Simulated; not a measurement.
## TaN (P-62m): mode 15 A1' against volume, fitted and tested on a withheld row

System: TaN (P-62m), 3 N and 3 Ta in the cell. From the study “TaN (P-62m): zone-centre modes under pressure”.

Method: DFT LDA, scalar-relativistic, plane waves, PAW; PAW set soft_1. Settings shared by all rows: cutoff 420 eV. These are harmonic frequencies at zero temperature: anharmonic shifts, linewidths and thermal expansion are left out. Spin-orbit coupling is left out, which can matter for the heavy elements here. The PAW files were made for PBE; the program adapts parts of them to the functional of the run, but their partial waves stay those of PBE, an approximation that was not tested in this session. Only the zone centre was solved, so an instability at another wavevector cannot show here.

Each mode is tracked from rest by its pattern, and modes that stay within 0.3 cm⁻¹ of each other stand once; shape and atoms are relaxed in each cell where symmetry leaves them free; all runs use 9×9×12 k points and Methfessel-Paxton smearing of 0.2 eV.

Results; the value marked ? is withheld:

```
volume (Å³/atom)  mode 15 A1' (cm⁻¹)
             9.9               703.1
           10.12               688.0
           10.34               673.2
           10.56               658.9
           10.78               645.0
           10.89               638.2
              11               631.4
           11.22                   ?
           11.44               605.5
           11.66               593.1
```

**Question.** Fit the rows given and predict the mode 15 A1' at volume = 11.22 Å³/atom.

**Law.** A mode obeys ln ω = const − γ ln V where its Grüneisen parameter γ is constant; over this range γ drifts, so a cubic in u = ln(V/10.89) is fitted. In symbols, ln ω = c0 + c1 u + c2 u² + c3 u³, with mode 15 A1' in cm⁻¹.

**Fit.** Least squares on 9 rows gives c0 = 6.45861, c1 = -1.0498, c2 = -0.33151 and c3 = 0.16442.

```
volume (Å³/atom)    ln ω  computed     fit  computed − fit
             9.9  6.5555     703.1  703.11           -0.01
           10.12  6.5338     688.0  687.97            0.03
           10.34  6.5120     673.2  673.24           -0.04
           10.56  6.4906     658.9  658.92           -0.02
           10.78  6.4693     645.0  644.99            0.01
           10.89  6.4587     638.2  638.17            0.03
              11  6.4479     631.4  631.45           -0.05
           11.44  6.4061     605.5  605.53           -0.03
           11.66  6.3854     593.1  593.12           -0.02
```

At u = 0 the slope gives γ = −c1 = 1.05, and γ changes by −2 c2 = 0.663 per unit of ln V.

**Prediction.** At volume = 11.22 Å³/atom, the fit gives ln ω = 6.4270, so the law predicts 618.30 cm⁻¹. The computed value is 618.3 cm⁻¹, within one unit of its last digit of the prediction. The row lies between fitted rows, so this is an interpolation.

Measured cost of this study's runs, whether or not they are used above (LDA, TaN, 6 atoms, cutoff 420 eV), all on 4 threads of Arm Neoverse V2, shared host:

| run | k-mesh | runs | wall time |
| --- | --- | --- | --- |
| cell relaxation | 6×6×6 | 1 | 7.7 s |
| cell relaxation | 9×9×12 | 11 | 16 to 30 s each |
| DFPT phonons | 9×9×12 | 10 | 1.8 to 2.3 min each |

[Logs are printed without paths, hosts, clocks, repeated set-up lines and the standing remarks that a program may print on its own settings, such as how far it seeks lower states.]

[Hosts, paths, dates, database ids (printed as entryN), source tags and the programs' standing remarks are cut or masked in the printed files.]
